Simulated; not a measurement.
# Charge state +1 of Bi_C in C (Fd-3m), part 2 of 2

How does the lattice of C (Fd-3m) respond to Bi_C at charge +1, and which states lie at the filling edge? The model is a cell of 128 host atoms with 1 C taken out and 1 Bi put in.

Plane-wave PAW DFT, PBEsol; relaxation and single points of a defect supercell at fixed charge in a uniform background.

So far: Set-up; Geometry, PBEsol.

### 3. Single point

Level of this step: plane-wave PAW DFT, PBEsol; single point of a charged defect supercell on the structure relaxed with PBEsol; PAW set soft_1.

Defect states can disperse in a cell of this size, so the energy is taken again at a 2×2×2 shifted mesh, on the relaxed structure. This run also reports how far each state near the gap is spread.

The sampling is now a 2×2×2 shifted mesh.

Input file qp1.point/input.yaml:

```yaml
crystal:
  checkpoint: "../qp1.relax.run"
  host: checkpoint
total_charge: 1
basis:
  ecutwfc: 420
  xc_grid: 2
hamiltonian:
  xc: pbesol
  pseudopotentials: { kind: paw, paw: { folder: soft_1 }, xc_functional: pbe }
kpoints:
  mp_grid: { grid: [2, 2, 2], shift: [0.5, 0.5, 0.5] }
scf:
  occupations: { method: fermi_dirac, width: 0.01 }
  max_iter: 100
output:
  forces: true
  eigenvalues: true
  charged_corrections:
    epsilon: 5.87
    static_epsilon: 5.87
    defect_position: [0.5, 0.5, 0.5]
  eigenstates: { localisation: true }
  populations: true
  band_densities: [{ bands: [v1, v1] }, { bands: [c1, c1] }]
  write_density: true
  write_potential: true
  volumetric_format: npy
checkpoint:
  read: "../qp1.relax.run"
  write: "../qp1.point.run"
  compress: false
  write_wavefunctions: false
  write_every: 100000
```

On the command line:

```bash
$ dft run input.yaml --threads 4 --pin off --max-ram 7536MiB --backend cpu --events-out ev --progress --plain --runs-dir out
```

Numbers of over 12 decimals in the logs are rounded to 6 here.

Output:

```text
[...]
Warning: at least one further symmetry operation maps every atom of the structure, as the run holds it, onto an atom to within 2.57e-5 (fractional), and is not used: no operation is sought that the atoms, as the run holds them, miss by more than 2.00e-5, [...]
crystal.checkpoint: the structure is that of <dir>, a `relax` run, at its step 7: its result, under pbesol at a charge of 1 e; 128 atoms read, 0 with a starting moment; crystal.structure_sha256 for this input is
[...]
Crystal: 128 atoms, lattice volume = 718.100 Å³
Basis set: ecut = 420 eV, 14163 PW (Γ), exchange–correlation on 144×144×144 points (8 copies of the dense FFT grid, shifted against one another)
Bands: 389, of which v1, the nominal top of the filled ones, is band 261 counted from 1 (260 counted from 0)
Symmetry: 1 space group operations
[...]
k-points: 4 of 8 (time reversal used)
[...]
iter 1 solved again at ethr=6.26e-6 eV; its pass at ethr=3.10e-3 eV (dr2=3.27e-2 eV) is discarded
[...]
SCF iter   6: F=-43569.057283 eV  HF=-43569.057283 eV  |F-HF|=1.08e-8  |Δ(HF+E_count)|=   2.08e-8  Δρ=2.35e-6  dr2=2.89e-8  ethr=1.92e-11  ⟨swp⟩=14.2  Hψ=10646  notcnv=0
SCF 1 converged in 6 iterations: F = -43569.057283 eV  dr2 = 2.89e-8
[...]
SCF converged after 6 iterations
Free energy (F): -43569.057283 eV
[...]
Internal energy: -43569.057283 eV  (E = F + TS)
E sigma→0 (E₀):  -43569.057283 eV
Fermi energy:    15.938282 eV
[...]
--- Forces (eV/Å), atoms counted from 1 ---
  atom   1  C      0.03447727     0.03459021     0.03453920
  atom   2  C     -0.03586142    -0.03557003    -0.03569472
  [... 51 atoms left out ...]
  atom  54  C      0.17114141    -0.05894570    -0.06018721
  [... 23 atoms left out ...]
  atom  78  C     -0.05922568     0.17441126    -0.06113142
  [... 4 atoms left out ...]
  atom  83  C      0.01371165     0.01363450     0.03208316
  atom  84  C     -0.05895023    -0.05857851     0.17336725
  atom  85  Bi     0.01128923     0.01805370     0.01380587
  atom  86  C     -0.08020500    -0.07957382    -0.08044750
  [... 4 atoms left out ...]
  atom  91  C      0.07627830     0.09631673    -0.03503445
  [... 17 atoms left out ...]
  atom 109  C      0.09541331    -0.03464685     0.07822595
  [... 5 atoms left out ...]
  atom 115  C      0.09563703     0.07635556    -0.03540627
  [... 1 atom left out ...]
  atom 117  C     -0.06117247     0.04157038     0.04161798
  [... 11 atoms left out ...]
  max |Σ_I F_I| component: 6.56e-5 eV/Å
--- Charged-cell corrections in eV (Makov–Payne, q = +1.000 e, ε = 5.870) ---
[...]
E_corr1          = +0.395605  (monopole, q²α_M/2εL)
[...]
--- Band table (eV) ---
[...]
[... further k-points left out ...]
--- Löwdin populations: 128 sites ---
  site symbol       q [e]
     0      C      3.9822
     1      C      3.9826
  [... 51 atoms left out ...]
    53      C      4.2230
  [... 23 atoms left out ...]
    77      C      4.2230
  [... 4 atoms left out ...]
    82      C      3.9914
    83      C      4.2230
    84     Bi     13.2745
    85      C      4.2191
  [... 4 atoms left out ...]
    90      C      3.9916
  [... 17 atoms left out ...]
   108      C      3.9916
  [... 5 atoms left out ...]
   114      C      3.9916
  [... 1 atom left out ...]
   116      C      3.9920
  [... 11 atoms left out ...]
  spilling = 0.003385 (of n_electrons = 522.000000)
--- Band densities, each state counted as filled ---
  window                                       electrons  max residual (eV)  cut levels
  bands: [v1, v1]                               2.000000             3.1e-9           1
  bands: [c1, c1]                               2.000000             1.8e-4           0
```

It took 2.3 min on 4 threads of Arm Neoverse V1, shared host; peak memory 4.8 GiB.

Under PBEsol at a 2×2×2 shifted mesh the largest force component on this structure is 0.17 eV/Å, so it isn't at rest in these settings.

States next to the filling edge at the first k-point, on the run's own zero (eigenstates.tsv). The participation number counts the atoms that a state is spread over, of 128; bands count from 0.

```tsv
spin	band	energy (eV)	occupation	participation	largest share on	share
both	255	12.911	2.00	58.2	C86	0.09
both	256	13.196	2.00	45.7	C54	0.09
both	257	13.196	2.00	45.7	C84	0.10
both	258	13.504	2.00	53.8	C86	0.08
both	259	13.976	2.00	73.1	C78	0.05
both	260	13.976	2.00	73.0	C84	0.06
both	261	17.894	0.00	22.7	Bi85	0.13
both	262	18.406	0.00	104.7	C52	0.02
both	263	18.406	0.00	104.8	C77	0.02
both	264	18.504	0.00	119.8	Bi85	0.02
both	265	18.531	0.00	116.2	C117	0.02
```

Under PBEsol at the first k-point of a 2×2×2 shifted mesh, the highest filled state is spread over 73 of 128 atoms, and the lowest empty one, 3.92 eV above it, is spread over 23 of 128 atoms.

Löwdin populations of the atoms near the centre, and their excess over far atoms of the same element, which can also hold differences between inequivalent host sites (the log counts sites from 0):

```tsv
atom	distance from the centre (Å)	electrons	excess
Bi85	0.01	13.275	-
C84	1.91	4.223	0.240
C78	1.91	4.223	0.240
C54	1.91	4.223	0.240
C86	1.92	4.219	0.236
C115	2.60	3.992	0.009
C109	2.60	3.992	0.009
C117	2.60	3.992	0.009
```

Smooth density of the highest filled band in the ac plane at fractional y = 0.500, through the centre, with atoms of C and Bi within 0.45 Å of it.

Values in units of 1e-2 Å⁻³, 13 rows by 16 columns, each cell a mean:
```
2.1 0.8 0.0 0.1 0.5 0.2 0.0 0.2 0.9 0.2 0.1 0.1 0.8 0.3 0.1 0.2
0.8 0.8 0.6 0.2 0.3 0.3 0.1 0.1 0.4 0.5 0.1 0.0 0.5 0.7 0.2 0.1
0.1 0.8 2.6 2.5 0.4 0.2 0.3 0.7 0.4 0.3 0.5 0.5 0.1 0.4 0.8 0.7
0.6 0.2 0.2 0.7 2.0 0.3 0.1 0.2 0.9 0.3 0.1 0.2 0.5 0.1 0.1 0.3
0.5 0.4 0.1 0.5 0.8 0.7 0.8 0.5 0.3 0.5 0.2 0.1 0.4 0.4 0.1 0.1
0.3 0.8 1.6 0.7 0.3 2.2 1.8 1.3 0.4 0.1 0.5 0.7 0.2 0.3 0.6 0.4
0.7 0.3 0.9 1.2 1.1 0.4 0.6 1.1 1.9 0.7 0.3 0.5 0.7 0.3 0.3 0.7
0.4 0.3 0.0 0.1 0.6 0.4 0.1 0.2 1.1 1.6 0.7 0.1 0.3 0.3 0.0 0.1
0.1 0.3 0.2 0.2 0.1 0.3 0.4 0.4 1.0 2.3 0.5 0.4 0.2 0.3 0.2 0.2
0.3 0.1 0.2 0.4 0.3 0.1 0.4 1.0 0.7 0.3 0.8 1.8 1.1 0.2 0.2 0.4
0.5 0.2 0.0 0.1 0.4 0.2 0.0 0.4 2.1 0.6 0.3 0.2 2.5 1.9 0.1 0.0
0.2 0.3 0.1 0.1 0.1 0.3 0.2 0.2 0.8 1.1 0.2 0.1 0.9 1.5 0.5 0.3
0.5 0.1 0.3 0.5 0.2 0.1 0.4 0.7 0.5 0.3 0.5 0.6 0.2 0.2 1.2 2.1
```
Columns run along a (10.1 Å), rows up along c (10.1 Å). Atoms in or near the plane, at fractional coordinates: C at (0.00, 0.00), C at (0.00, 0.25), C at (0.00, 0.50), C at (0.00, 0.75), C at (0.25, 0.00), C at (0.25, 0.25), C at (0.24, 0.50), C at (0.24, 0.76), C at (0.50, 0.00), C at (0.50, 0.24), Bi at (0.50, 0.50), C at (0.50, 0.76), C at (0.75, 0.00), C at (0.76, 0.24) and more.

Smooth density of the lowest empty band in the ac plane at fractional y = 0.500, through the centre, with atoms of C and Bi within 0.45 Å of it.

Values in units of 1e-2 Å⁻³, 13 rows by 16 columns, each cell a mean:
```
0.8 0.3 0.1 0.1 0.1 0.1 0.1 0.3 0.8 0.4 0.1 0.2 0.2 0.1 0.1 0.4
0.1 0.2 0.2 0.2 0.1 0.2 0.1 0.2 0.1 0.1 0.1 0.1 0.3 0.8 0.2 0.1
0.2 0.2 0.3 0.9 0.3 0.4 0.2 0.5 0.5 0.2 0.1 0.2 0.2 0.7 0.4 0.2
0.3 0.2 0.3 0.3 0.6 0.2 0.5 0.3 0.5 0.2 0.2 0.2 0.2 0.1 0.1 0.3
0.1 0.2 0.4 0.3 1.3 1.4 1.6 2.2 0.9 1.2 0.4 0.3 0.1 0.2 0.1 0.1
0.5 0.2 0.3 0.3 1.4 2.9 1.1 3.9 1.2 1.9 1.2 0.3 0.2 0.2 0.1 0.6
0.8 0.3 0.3 1.2 0.6 0.3 1.9 2.5 0.2 3.3 1.0 0.4 0.5 0.5 0.1 0.6
0.1 0.1 0.1 0.4 0.2 0.4 1.7 3.7 1.4 2.6 2.1 0.6 0.2 0.2 0.1 0.1
0.1 0.2 0.1 0.1 0.1 0.6 0.5 0.3 0.9 3.0 1.2 0.3 0.3 0.4 0.1 0.1
0.2 0.1 0.1 0.2 0.2 0.1 0.2 0.7 0.8 1.1 0.9 0.6 0.5 0.3 0.1 0.1
0.1 0.1 0.0 0.1 0.1 0.1 0.1 0.7 0.7 0.3 0.4 0.3 0.5 0.6 0.2 0.1
0.1 0.2 0.1 0.1 0.1 0.2 0.1 0.2 0.2 0.3 0.3 0.2 0.1 0.2 0.2 0.2
0.3 0.1 0.1 0.2 0.1 0.1 0.1 0.5 0.9 0.2 0.1 0.3 0.2 0.2 0.1 0.8
```
Columns run along a (10.1 Å), rows up along c (10.1 Å). Atoms in or near the plane, at fractional coordinates: C at (0.00, 0.00), C at (0.00, 0.25), C at (0.00, 0.50), C at (0.00, 0.75), C at (0.25, 0.00), C at (0.25, 0.25), C at (0.24, 0.50), C at (0.24, 0.76), C at (0.50, 0.00), C at (0.50, 0.24), Bi at (0.50, 0.50), C at (0.50, 0.76), C at (0.75, 0.00), C at (0.76, 0.24) and more.

Valence density in the ac plane at fractional y = 0.500, through the centre, with atoms of C and Bi within 0.45 Å of it. It is the smooth field of the valence electrons, not physical close to the nuclei.

Values in e/Å³, 13 rows by 16 columns, each cell a mean:
```
1.6 0.8 0.3 0.7 1.5 0.8 0.3 0.8 1.5 0.8 0.3 0.8 1.5 0.8 0.3 0.8
1.0 1.0 0.5 0.4 0.9 1.0 0.5 0.4 1.0 1.1 0.5 0.4 0.9 1.0 0.5 0.4
1.4 1.1 1.2 1.5 1.4 1.0 1.0 1.4 1.5 1.2 1.1 1.4 1.4 1.1 1.1 1.4
1.6 0.8 0.4 1.1 1.5 0.7 0.4 0.9 1.5 0.9 0.4 1.0 1.6 0.8 0.4 1.0
1.0 0.9 0.3 0.5 1.0 0.7 0.4 0.4 0.8 0.9 0.5 0.3 0.9 0.9 0.3 0.4
1.3 1.2 1.1 1.2 1.2 0.9 1.3 3.4 2.4 1.0 1.0 1.2 1.3 1.2 1.1 1.1
1.7 0.9 0.7 1.4 1.6 0.6 0.8 4.6 6.5 2.0 0.5 1.1 1.7 1.0 0.6 1.3
1.1 0.8 0.3 0.4 1.1 0.7 0.3 0.8 2.2 1.5 0.3 0.3 1.0 0.9 0.3 0.4
1.0 1.2 0.9 0.8 1.0 1.1 0.8 0.6 0.8 0.9 0.6 0.6 0.9 1.1 0.9 0.8
1.6 1.0 0.8 1.5 1.6 0.9 0.8 1.5 1.6 1.0 0.9 1.5 1.6 1.0 0.8 1.5
1.3 0.8 0.2 0.5 1.3 0.8 0.2 0.6 1.5 0.9 0.3 0.6 1.4 1.0 0.3 0.5
0.9 1.1 0.6 0.5 0.9 1.1 0.6 0.5 1.0 1.1 0.6 0.5 0.9 1.1 0.7 0.5
1.5 1.0 1.0 1.5 1.5 1.0 1.0 1.5 1.6 1.1 1.0 1.5 1.5 1.1 1.1 1.6
```
Columns run along a (10.1 Å), rows up along c (10.1 Å). Atoms in or near the plane, at fractional coordinates: C at (0.00, 0.00), C at (0.00, 0.25), C at (0.00, 0.50), C at (0.00, 0.75), C at (0.25, 0.00), C at (0.25, 0.25), C at (0.24, 0.50), C at (0.24, 0.76), C at (0.50, 0.00), C at (0.50, 0.24), Bi at (0.50, 0.50), C at (0.50, 0.76), C at (0.75, 0.00), C at (0.76, 0.24) and more.

From the caveats of place-levels on the PBEsol run of this state at a 2×2×2 shifted mesh, each cut to its opening words:

- charge +1: it parts from the run at its places by a charge that spreads by about 2.1 Å along one vector (1.4 Å or more is wide), by its potential at epsilon 5.87, taken [...]

### 4. Summary of results

```yaml
charge: +1
total_moment: none, the run has no spin polarisation
energy_gained_in_the_first_finished_relaxation_of_this_state_as_set_up: 35.45 eV, from the randomly displaced start
largest_displacement_from_the_ideal_sites: 0.38 Å
neighbours_of_bi85: C 1.91, C 1.91, C 1.91, C 1.92, C 2.60, C 2.60, C 2.60, C 2.60, C 2.60, C 2.60, C 2.60, C 2.60, C 2.60, C 2.61 Å
move_of_bi85_off_its_site: 0.01 Å
highest_filled_state_at_the_first_k_point: spread over 73 of 128 atoms
lowest_empty_state_at_the_first_k_point: 3.92 eV above it, spread over 23 of 128 atoms
```

At charge +1 the cell relaxes by 35.45 eV from its start (a figure that depends in part on that start) in its first finished relaxation; after the last one (PBEsol) atoms stand up to 0.38 Å from the ideal sites; at the first k-point the highest filled state is spread over 73 of 128 atoms and the lowest empty one lies 3.92 eV above it. place-levels (PBEsol) holds charge +1 at 0 μB, and puts (+1/0) at 3.62 eV above the valence top, with a gap of 4.02 eV. The energy fell by 35.446 eV from the randomly displaced start; against the sites as typed, C86 ends farthest off, by 0.38 Å, once the mean shift is taken out. Against a neutral run at the same places, place-levels reads the difference in charge as wide (2.06 Å where it is widest against the cell, wide from 1.42 Å); the carrier so read can be that of either run. Limits: PBEsol makes the gap too small and tends to spread out bound carriers; spin–orbit coupling, which can matter with heavy atoms, is left out; force components of up to 0.17 eV/Å remain in a run at the final settings.

[Logs are printed without paths, hosts, clocks, repeated set-up lines and the standing remarks that a program may print on its own settings, such as how far it seeks lower states.]

[Hosts, paths, dates, database ids (printed as entryN), source tags and the programs' standing remarks are cut or masked in the printed files.]

[A defect's name tells the site on which it was built; relaxed atoms can leave that site.]

[For some hosts the program warned that the k-mesh of the response run may be too coarse for force constants and the static dielectric constant; such warnings are not shown here.]
